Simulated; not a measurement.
## LaCuSb2 (P4/nmm): phonon-mediated transition temperature

Wanted: λ, ω_log and Tc of LaCuSb2 (P4/nmm). The cell shown first is a relaxed one, from steps not shown here.

Program: an electronic-structure code. Level of theory: DFT PBEsol, scalar-relativistic, plane waves, PAW; PAW set soft_1. Results are calculated unless marked as measured.

## Step 1: The cell after earlier relaxation steps

Symmetry: P4/nmm, No. 129, tetragonal system. The conventional cell has a = 4.328 Å, b = 4.328 Å, c = 10.265 Å, α = 90.00°, β = 90.00°, γ = 90.00°. Nearest to La lie 8 Sb at 3.22 to 3.38 Å and 4 Cu at 3.33 Å. Nearest to Cu lie 4 Sb at 2.64 Å and 4 Cu at 3.06 Å and 4 La at 3.33 Å. Sb has 4 Sb at 3.06 Å and 4 La at 3.38 Å nearest. Nearest to Sb lie 4 Cu at 2.64 Å and 4 La at 3.22 Å. Farther neighbours are not listed.

## Step 2: Coupling and resistivity: q 2×2×1, k 6×6×2, scattering 8×8×8

The run that gives the couplings also evaluates McMillan's and Allen and Dynes's formulas and, where asked, the Eliashberg equations, over a range of μ*.

The input, input.yaml:

```yaml
crystal:
  lattice:
    - [4.3276693585, 0.0, 0.0]
    - [0.0, 4.3276693585, 0.0]
    - [0.0, 0.0, 10.2645147738]
  atoms:
    - { symbol: La, position: [0.0, 0.5, 0.7464434104] }
    - { symbol: La, position: [0.5, 0.0, 0.2535565896] }
    - { symbol: Cu, position: [0.5, 0.5, 0.5] }
    - { symbol: Cu, position: [0.0, 0.0, 0.5] }
    - { symbol: Sb, position: [0.5, 0.5, 0.0] }
    - { symbol: Sb, position: [0.0, 0.0, 0.0] }
    - { symbol: Sb, position: [0.0, 0.5, 0.3522571585] }
    - { symbol: Sb, position: [0.5, 0.0, 0.6477428415] }
kpoints:
  mp_grid: { grid: [6, 6, 2] }
hamiltonian:
  xc: pbesol
  pseudopotentials: { kind: paw, paw: { folder: soft_1 }, xc_functional: pbe }
scf:
  occupations: { method: methfessel_paxton, width: 0.2 }
output:
  eigenvalues: true
phonons:
  method: dfpt
  qmesh: [2, 2, 1]
  temperatures: { t_max: 1000, t_step: 50 }
  qpath:
    path:
      - [[0.0, 0.0, 0.0], [0.0, 0.5, 0.0], [0.5, 0.5, 0.0], [0.0, 0.0, 0.0], [0.0, 0.0, 0.5], [0.0, 0.5, 0.5], [0.5, 0.5, 0.5], [0.0, 0.0, 0.5]]
      - [[0.0, 0.5, 0.0], [0.0, 0.5, 0.5]]
      - [[0.5, 0.5, 0.0], [0.5, 0.5, 0.5]]
    npoints: 10
  electrical_resistivity:
    mesh: [8, 8, 8]
    temperatures: [20.0, 50.0, 80.0, 100.0, 150.0, 200.0, 273.0, 300.0, 400.0, 500.0, 600.0, 800.0]
  superconductivity: { mesh: [8, 8, 8] }
```

Run with:

```console
$ dft run input.yaml --threads 8 --pin off --max-ram 20480MiB --backend cpu --events-out ev --progress --plain --runs-dir out
```

Q: Predict the log mean phonon energy ħω_log.

In the last run (PBEsol, q 2×2×1, k 6×6×2, scattering 8×8×8), with λ = 0.26 and ħω_log = 9.55 meV, Tc at μ* = 0.13 is under 1 mK by the formulas. Measured: transition temperature: 0.82 K (resistive midpoint, x = 0.97; electrical resistivity; flux-grown single crystal, Cu occupancy 0.97; “Electronic and magnetic properties of LaCuxSb2 tuned by Cu occupancy”, 2024, arxiv:2410.14909). At μ* = 0.13 the calculation finds no transition over 1 mK; λ may be underestimated on these meshes, μ* may be smaller, or the pairing may not be by phonons alone. In that run Allen and Dynes's formula gives no transition above 0.05 K at μ* = 0.10 or more.

* coupling constant λ: 0.263
* log mean phonon energy ħω_log: 9.55 meV
* Allen–Dynes Tc at μ* = 0.1: 0.0122 K
* anisotropic Eliashberg Tc at μ* = 0.1: 0.103 K

By the run's own test λ is not converged in the fine mesh: it moves by 2 % between the two finest. The run's transport test calls it not converged in the mesh; ρ(300 K) moves by 47 % in the component that moves most. These meshes are coarse. The q mesh has one point along an axis, so branches along it are rough.  μ* is a typed number, phonons are harmonic, and spin fluctuations are left out; at μ* = 0.13 McMillan's formula turns 1 % in λ into about 23 % in Tc.

Cost of the run (DFPT phonons and electron-phonon coupling, PBEsol, LaCuSb2, 8 atoms, k-mesh 6×6×2, cutoff 420 eV, q-mesh 2×2×1, dense mesh 8×8×8): 23 min of wall time on 8 threads of AMD EPYC 7B13 (Zen 3), shared host.

[Logs are printed without paths, hosts, clocks, repeated set-up lines and the standing remarks that a program may print on its own settings, such as how far it seeks lower states.]

[Hosts, paths, dates, database ids (printed as entryN), source tags and the programs' standing remarks are cut or masked in the printed files.]
